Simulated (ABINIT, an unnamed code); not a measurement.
# Au (Gold): electron-phonon coupling, part 5 of 7

Aim: phonons of metallic Au (Gold) and how strongly they couple to the electrons.

ABINIT 10.8.3; DFT PBE, scalar-relativistic, plane waves, PseudoDojo norm-conserving pseudopotentials.

So far. Step 7 (Interpolated phonon bands): All branches are real along the path. Step 8 (Sums over the zone): At 300 K the heat capacity has reached 99 % of the Dulong-Petit value. The relaxed cell has a = 4.155 Å (conventional setting).

The database entry behind the starting cell differs from later determinations by our own check (0.1 to 0.3 % short, probably kX units), so it need not match the best structure at ambient conditions.

## 10. Electron-phonon sums

The double-delta sum over the Fermi surface is done by tetrahedra, which need no width.

Contents of eph.abi:

```
# electron-phonon driver
optdriver 7
eph_task 1
getwfk_filepath "nscfo_WFK"
getddb_filepath "all_DDB"
getdvdb_filepath "all_DVDB"
ddb_ngqpt 6 6 6
eph_intmeth 2
eph_fsewin 0.15
symdynmat 0
dipdip 0
dipquad 0
quadquad 0
ph_ngqpt 18 18 18
ph_nqshift 1
ph_qshift 0.0 0.0 0.0
ph_intmeth 1
ph_smear 3.0 meV
ph_ndivsm 8
ph_nqpath 3
ph_qpath 
    0.0 0.0 0.0
    0.5 0.0 0.5
    0.625 0.25 0.625
prtphdos 0

# basis, mesh and filling
ecut 32.0
ngkpt 24 24 24
nshiftk 1
shiftk 0.0 0.0 0.0
istwfk *1
occopt 7
tsmear 0.01
nband 16
nstep 100
diemac 1000000.0
prtebands 0
prtgsr 0

# cell and atoms
acell 3*1.0 Angstrom
rprim 
    0.0 2.07764838 2.07764838
    2.07764838 0.0 2.07764838
    2.07764838 2.07764838 0.0
ntypat 1
znucl 79
natom 1
typat 1
xred 
    0.0 0.0 0.0
pp_dirpath "./pseudo"
pseudos "Au.upf"
```

Run with:

```sh
> mrgdv merge all_DVDB dfpt_gammao_POT1 dfpt_qo_DS10_POT1 dfpt_qo_DS10_POT2 dfpt_qo_DS10_POT3 dfpt_qo_DS11_POT1 dfpt_qo_DS11_POT3 dfpt_qo_DS12_POT1 dfpt_qo_DS13_POT1 dfpt_qo_DS13_POT2 dfpt_qo_DS14_POT1 dfpt_qo_DS14_POT2 dfpt_qo_DS14_POT3 dfpt_qo_DS15_POT1 dfpt_qo_DS15_POT2 dfpt_qo_DS1_POT1 dfpt_qo_DS1_POT2 dfpt_qo_DS2_POT1 dfpt_qo_DS2_POT2 dfpt_qo_DS3_POT1 dfpt_qo_DS3_POT2 dfpt_qo_DS4_POT1 dfpt_qo_DS5_POT1 dfpt_qo_DS5_POT2 dfpt_qo_DS5_POT3 dfpt_qo_DS6_POT1 dfpt_qo_DS6_POT2 dfpt_qo_DS6_POT3 dfpt_qo_DS7_POT1 dfpt_qo_DS7_POT2 dfpt_qo_DS7_POT3 dfpt_qo_DS8_POT1 dfpt_qo_DS8_POT3 dfpt_qo_DS9_POT1
> OMP_NUM_THREADS=1 mpirun -n 16 abinit eph.abi > eph.log
```

eph.abo, the main output file:

```text
[banners, grids, parts of the stress and lines that vanish by symmetry left out]
- input  file    -> eph.abi
- output file    -> eph.abo
- root for input  files -> ephi
- root for output files -> epho

 Symmetries : space group Fm -3 m (#225); Bravais cF (face-center cubic)
================================================================================
 Values of the parameters that define the memory need of the present run
     intxc =       0    ionmov =       0      iscf =       7    lmnmax =       7
     lnmax =       7     mgfft =      30  mpssoang =       4    mqgrid =    3001
     natom =       1  nloc_mem =       1    nspden =       1   nspinor =       1
    nsppol =       1      nsym =      48    n1xccc =    2501    ntypat =       1
    occopt =       7   xclevel =       2
-    mband =          16        mffmem =           1         mkmem =          26
       mpw =        1063          nfft =       27000          nkpt =         413
================================================================================
================================================================================

--------------------------------------------------------------------------------
------------- Echo of variables that govern the present computation ------------
--------------------------------------------------------------------------------
-
- outvars: echo of selected default values
-   iomode0 =  0 , fftalg0 =312 , wfoptalg0 =  0
-
- outvars: echo of global parameters not present in the input file
-  max_nthreads =    1
-
 -outvars: echo values of preprocessed input variables --------
            acell      1.8897261259E+00  1.8897261259E+00  1.8897261259E+00 Bohr
              amu      1.96966540E+02
        ddb_ngqpt        6    6    6
           dipdip           0
          dipquad           0
             ecut      3.20000000E+01 Hartree
       eph_fsewin      1.50000000E-01 Hartree
-          fftalg         312
           istwfk        1    0    0    0    0    0    0    0    0    0
                         0    0    1    0    0    0    0    0    0    0
                         0    0    0    0    0    0    0    0    0    0
                         0    0    0    0    0    0    0    0    0    0
                         0    0    0    0    0    0    0    0    0    0
                       outvar_i_n : Printing only first  50 k-points.
              ixc     -101130
              kpt      0.00000000E+00  0.00000000E+00  0.00000000E+00
                       4.16666667E-02  0.00000000E+00  0.00000000E+00
                       8.33333333E-02  0.00000000E+00  0.00000000E+00
                       1.25000000E-01  0.00000000E+00  0.00000000E+00
                       [...]
                       outvar_i_n : Printing only first  50 k-points.
         kptrlatt       24    0    0      0   24    0      0    0   24
          kptrlen      1.33259186E+02
P           mkmem          26
            natom           1
            nband          16
            ngfft          30      30      30
             nkpt         413
            nstep         100
             nsym          48
           ntypat           1
              occ      2.000000  2.000000  2.000000  2.000000  2.000000  2.000000
                       2.000000  2.000000  2.000000  1.000000  0.000000  0.000000
                       0.000000  0.000000  0.000000  0.000000
                       2.000000  2.000000  2.000000  2.000000  2.000000  2.000000
                       [...]
                       prtocc : prtvol=0, do not print more k-points.
           occopt           7
        optdriver           7
       ph_intmeth        1
        ph_ndivsm           8
         ph_ngqpt       18   18   18
        ph_nqpath           3
         ph_smear      1.10247967E-04 Hartree
        prtebands           0
           prtgsr           0
         prtphdos           0
         quadquad           0
            rprim      0.0000000000E+00  2.0776483800E+00  2.0776483800E+00
                       2.0776483800E+00  0.0000000000E+00  2.0776483800E+00
                       2.0776483800E+00  2.0776483800E+00  0.0000000000E+00
          spgroup         225
        symdynmat        0
           symrel      1  0  0   0  1  0   0  0  1      -1  0  0   0 -1  0   0  0 -1
                       0 -1  1   0 -1  0   1 -1  0       0  1 -1   0  1  0  -1  1  0
                      -1  0  0  -1  0  1  -1  1  0       1  0  0   1  0 -1   1 -1  0
                       0  1 -1   1  0 -1   0  0 -1       0 -1  1  -1  0  1   0  0  1
                       [...]
            typat      1
              wtk        0.00007    0.00058    0.00058    0.00058    0.00058    0.00058
                         0.00058    0.00058    0.00058    0.00058    0.00058    0.00058
                         0.00029    0.00043    0.00174    0.00174    0.00174    0.00174
                         0.00174    0.00174    0.00174    0.00174    0.00174    0.00174
                       [...]
                       outvars : Printing only first  50 k-points.
            znucl       79.00000

================================================================================

 chkinp: Checking input parameters for consistency.

================================================================================
== DATASET  1 ==================================================================
-   mpi_nproc: 16, omp_nthreads: 1 (-1 if OMP is not activated)

--- !DatasetInfo
iteration_state: {dtset: 1, }
dimensions: {natom: 1, nkpt: 413, mband: 16, nsppol: 1, nspinor: 1, nspden: 1, mpw: 1063, }
cutoff_energies: {ecut:  32.0, pawecutdg:  -1.0, }
electrons: {nelect:   1.90000000E+01, charge:   0.00000000E+00, occopt:   7.00000000E+00, tsmear:   1.00000000E-02, }
meta: {optdriver: 7, eph_task: 1, }
...

 mkfilename: getwfk from: nscfo_WFK

 mkfilename: getddb from: all_DDB

 mkfilename: getdvdb from: all_DVDB

- Reading GS states from WFK file: nscfo_WFK
- Reading DDB from file: all_DDB
- Reading DVDB from file: all_DVDB

  ==== Info on the Cryst% object ====
 Real(R)+Recip(G) space primitive vectors, cartesian coordinates (Bohr,Bohr^-1):
 R(1)=  0.0000000  3.9261864  3.9261864  G(1)= -0.1273500  0.1273500  0.1273500
 R(2)=  3.9261864  0.0000000  3.9261864  G(2)=  0.1273500 -0.1273500  0.1273500
 R(3)=  3.9261864  3.9261864  0.0000000  G(3)=  0.1273500  0.1273500 -0.1273500
 Unit cell volume ucvol=  1.2104386E+02 bohr^3
 Angles (23,13,12)=  6.00000000E+01  6.00000000E+01  6.00000000E+01 degrees
 Time-reversal symmetry is present
 Reduced atomic positions [iatom, xred, symbol]:
    1)    0.0000000  0.0000000  0.0000000  Au

 DDB file with 16 blocks has been read.
- Cannot find dielectric tensor and Born effective charges in DDB file: all_DDB
 Values initialized with zeros.
- Cannot find quadrupole tensor in DDB file: all_DDB
 Values initialized with zeros.
       Homogeneous q point set in the B.Z.
 Grid q points  :      216
 greater than 80, so only write 20 of them
  1)   0.00000000E+00  0.00000000E+00  0.00000000E+00
  2)   1.66666667E-01  0.00000000E+00  0.00000000E+00
  3)   3.33333333E-01  0.00000000E+00  0.00000000E+00
  4)   5.00000000E-01  0.00000000E+00  0.00000000E+00
  5)  -3.33333333E-01  0.00000000E+00  0.00000000E+00
  6)  -1.66666667E-01  0.00000000E+00  0.00000000E+00
  7)   0.00000000E+00  1.66666667E-01  0.00000000E+00
  8)   1.66666667E-01  1.66666667E-01  0.00000000E+00
  9)   3.33333333E-01  1.66666667E-01  0.00000000E+00
 10)   5.00000000E-01  1.66666667E-01  0.00000000E+00
 11)  -3.33333333E-01  1.66666667E-01  0.00000000E+00
 12)  -1.66666667E-01  1.66666667E-01  0.00000000E+00
 13)   0.00000000E+00  3.33333333E-01  0.00000000E+00
 14)   1.66666667E-01  3.33333333E-01  0.00000000E+00
 15)   3.33333333E-01  3.33333333E-01  0.00000000E+00
 16)   5.00000000E-01  3.33333333E-01  0.00000000E+00
 17)  -3.33333333E-01  3.33333333E-01  0.00000000E+00
 18)  -1.66666667E-01  3.33333333E-01  0.00000000E+00
 19)   0.00000000E+00  5.00000000E-01  0.00000000E+00
 20)   1.66666667E-01  5.00000000E-01  0.00000000E+00

 The interatomic forces have been obtained

--- Pseudopotential description ------------------------------------------------
- pspini: atom type   1  psp file is ./pseudo/Au.upf

   6.12448423E+02                                ecore*ucvol(ha*bohr**3)
--------------------------------------------------------------------------------

 Linear tetrahedron method.
 Mesh step:  10.0 (meV) with npts: 14649
 From emin: ***** to emax:  43.8 (eV)
 Number of k-points in the IBZ: 413
 Fermi level:   1.20855999E+01 (eV)
 Total electron DOS at Fermi level in states/eV:   2.94037920E-01
 Total number of electrons at eF:   19.0

- Writing electron DOS to file: epho_EDOS

 ==== Fermi surface info ====
 FS integration done with tetrahedron method
 Total number of k-points in the full mesh: 13824
 For spin: 1
    Number of BZ k-points close to the Fermi surface: 13824 [100.0 %]
    Maximum number of bands crossing the Fermi level: 5
    min band: 7
    Max band: 11

 q-point =    0.000000E+00    0.000000E+00    0.000000E+00
 Mode number    Frequency (Ha)  Linewidth (Ha)  Lambda(q,n)
    1        0.000000E+00    0.000000E+00    0.000000E+00
    2        0.000000E+00    0.000000E+00    0.000000E+00
    3        0.000000E+00    0.000000E+00    0.000000E+00

 q-point =    1.666667E-01    0.000000E+00    0.000000E+00
 Mode number    Frequency (Ha)  Linewidth (Ha)  Lambda(q,n)
    1        1.011319E-04    1.508412E-08    5.867322E-02
    2        1.011319E-04    1.508417E-08    5.867342E-02
    3        3.017233E-04    1.986954E-07    8.682929E-02

 q-point =    3.333333E-01    0.000000E+00    0.000000E+00
 Mode number    Frequency (Ha)  Linewidth (Ha)  Lambda(q,n)
    1        1.992040E-04    4.366018E-08    4.377091E-02
    2        1.992040E-04    4.366018E-08    4.377092E-02
    3        5.320489E-04    2.763959E-07    3.884406E-02

 q-point =    5.000000E-01    0.000000E+00    0.000000E+00
 Mode number    Frequency (Ha)  Linewidth (Ha)  Lambda(q,n)
    1        2.449938E-04    4.534382E-08    3.005413E-02
    2        2.449938E-04    4.534382E-08    3.005413E-02
    3        6.315214E-04    2.951462E-07    2.944131E-02

 q-point =    1.666667E-01    1.666667E-01    0.000000E+00
 Mode number    Frequency (Ha)  Linewidth (Ha)  Lambda(q,n)
    1        1.477445E-04    2.215263E-08    4.037370E-02
[...]
q-point =    3.333333E-01    1.666667E-01    0.000000E+00
 Mode number    Frequency (Ha)  Linewidth (Ha)  Lambda(q,n)
[...]
q-point =    5.000000E-01    1.666667E-01    0.000000E+00
 Mode number    Frequency (Ha)  Linewidth (Ha)  Lambda(q,n)
[...]
q-point =   -3.333333E-01    1.666667E-01    0.000000E+00
 Mode number    Frequency (Ha)  Linewidth (Ha)  Lambda(q,n)
[...]
q-point =   -1.666667E-01    1.666667E-01    0.000000E+00
 Mode number    Frequency (Ha)  Linewidth (Ha)  Lambda(q,n)
[...]
q-point =    3.333333E-01    3.333333E-01    0.000000E+00
 Mode number    Frequency (Ha)  Linewidth (Ha)  Lambda(q,n)
[...]
q-point =    5.000000E-01    3.333333E-01    0.000000E+00
 Mode number    Frequency (Ha)  Linewidth (Ha)  Lambda(q,n)
[...]
q-point =   -3.333333E-01    3.333333E-01    0.000000E+00
 Mode number    Frequency (Ha)  Linewidth (Ha)  Lambda(q,n)
[...]
q-point =    5.000000E-01    5.000000E-01    0.000000E+00
 Mode number    Frequency (Ha)  Linewidth (Ha)  Lambda(q,n)
[...]
q-point =    5.000000E-01    3.333333E-01    1.666667E-01
 Mode number    Frequency (Ha)  Linewidth (Ha)  Lambda(q,n)
[...]
3        5.399607E-04    2.148100E-07    2.931071E-02

 q-point =   -3.333333E-01    3.333333E-01    1.666667E-01
 Mode number    Frequency (Ha)  Linewidth (Ha)  Lambda(q,n)
    1        2.879010E-04    2.301460E-07    1.104621E-01
    2        4.161861E-04    3.300079E-07    7.579583E-02
    3        5.292335E-04    3.065887E-07    4.354694E-02

 q-point =   -3.333333E-01    5.000000E-01    1.666667E-01
 Mode number    Frequency (Ha)  Linewidth (Ha)  Lambda(q,n)
    1        3.327406E-04    3.887858E-07    1.396995E-01
    2        4.046870E-04    3.404879E-07    8.271022E-02
    3        5.408050E-04    3.703648E-07    5.037840E-02

 lambda=   0.2099

== END DATASET(S) ==============================================================
================================================================================

 -outvars: echo values of variables after computation
            acell      1.8897261259E+00  1.8897261259E+00  1.8897261259E+00 Bohr
           etotal      0.0000000000E+00
            fcart      0.0000000000E+00  0.0000000000E+00  0.0000000000E+00
           strten      0.0000000000E+00  0.0000000000E+00  0.0000000000E+00
================================================================================
```

This step gave:

| Property | Result |
| --- | --- |
| electron-phonon coupling constant | 0.2099 |
| density of states at the Fermi level | 0.2940 states/eV/cell |
| logarithmic mean frequency weighted by the coupling | 102.1 K |

Couplings of single modes at the solved wavevectors; frequencies and widths converted from Hartree. Mode couplings, the first 40 of 45 rows:

| q (fractions) | mode | frequency (cm⁻¹) | lambda | linewidth (GHz) |
| --- | --- | --- | --- | --- |
| 0.1667 0 0 | 1 | 22.2 | 0.0587 | 0.1 |
| 0.1667 0 0 | 2 | 22.2 | 0.0587 | 0.1 |
| 0.1667 0 0 | 3 | 66.2 | 0.0868 | 1.31 |
| 0.3333 0 0 | 1 | 43.7 | 0.0438 | 0.29 |
| 0.3333 0 0 | 2 | 43.7 | 0.0438 | 0.29 |
| 0.3333 0 0 | 3 | 116.8 | 0.0388 | 1.82 |
| 0.5 0 0 | 1 | 53.8 | 0.0301 | 0.3 |
| 0.5 0 0 | 2 | 53.8 | 0.0301 | 0.3 |
| 0.5 0 0 | 3 | 138.6 | 0.0294 | 1.94 |
| 0.1667 0.1667 0 | 1 | 32.4 | 0.0404 | 0.15 |
| 0.1667 0.1667 0 | 2 | 32.4 | 0.0404 | 0.15 |
| 0.1667 0.1667 0 | 3 | 71.8 | 0.9087 | 16.07 |
| 0.3333 0.1667 0 | 1 | 49.3 | 0.0656 | 0.55 |
| 0.3333 0.1667 0 | 2 | 49.3 | 0.0739 | 0.62 |
| 0.3333 0.1667 0 | 3 | 107.8 | 0.0234 | 0.93 |
| 0.5 0.1667 0 | 1 | 57.2 | 0.157 | 1.76 |
| 0.5 0.1667 0 | 2 | 66.8 | 0.0799 | 1.23 |
| 0.5 0.1667 0 | 3 | 128.9 | 0.0317 | 1.81 |
| -0.3333 0.1667 0 | 1 | 50.2 | 0.0108 | 0.09 |
| -0.3333 0.1667 0 | 2 | 69.3 | 0.1058 | 1.75 |
| -0.3333 0.1667 0 | 3 | 122.9 | 0.0417 | 2.16 |
| -0.1667 0.1667 0 | 1 | 32.5 | 0.011 | 0.04 |
| -0.1667 0.1667 0 | 2 | 48.5 | 0.031 | 0.25 |
| -0.1667 0.1667 0 | 3 | 96.6 | 0.0385 | 1.23 |
| 0.3333 0.3333 0 | 1 | 63.1 | 0.0192 | 0.26 |
| 0.3333 0.3333 0 | 2 | 63.1 | 0.0192 | 0.26 |
| 0.3333 0.3333 0 | 3 | 118.2 | 0.0473 | 2.27 |
| 0.5 0.3333 0 | 1 | 69.5 | 0.0338 | 0.56 |
| 0.5 0.3333 0 | 2 | 77.9 | 0.1044 | 2.18 |
| 0.5 0.3333 0 | 3 | 124.8 | 0.0322 | 1.72 |
| -0.3333 0.3333 0 | 1 | 62.2 | 0.102 | 1.36 |
| -0.3333 0.3333 0 | 2 | 104.1 | 0.0535 | 1.99 |
| -0.3333 0.3333 0 | 3 | 106.8 | 0.1034 | 4.05 |
| 0.5 0.5 0 | 1 | 76.6 | 0.0051 | 0.1 |
| 0.5 0.5 0 | 2 | 76.6 | 0.0051 | 0.1 |
| 0.5 0.5 0 | 3 | 133.8 | 0.0416 | 2.56 |
| 0.5 0.3333 0.1667 | 1 | 56.7 | 0.0739 | 0.82 |
| 0.5 0.3333 0.1667 | 2 | 75.7 | 0.0897 | 1.77 |
| 0.5 0.3333 0.1667 | 3 | 118.5 | 0.0293 | 1.41 |
| -0.3333 0.3333 0.1667 | 1 | 63.2 | 0.1105 | 1.51 |

ω_log is not in the output file: it is worked out here from the mode couplings with the weights of the stars. The run also writes an interpolated α²F; it is smeared by 3 meV, which distorts soft spectra, and is not used here.

λ sums to 0.21 on the q mesh, where the acoustic modes at Γ count as zero; the strongest single coupling, 0.91, is that of mode 3 at q = (0.1667 0.1667 0) (the Gaussian sums give totals of 0.17 and 0.19), a spike that the Gaussian sums don't show.

[end of part 5 of 7]

[Host names and launcher messages were left out of these logs when they were recorded.]

[Logs are printed without paths, hosts, clocks, repeated set-up lines and the standing remarks that a program may print on its own settings, such as how far it seeks lower states.]

[Hosts, paths, dates, database ids (printed as entryN), source tags and the programs' standing remarks are cut or masked in the printed files.]
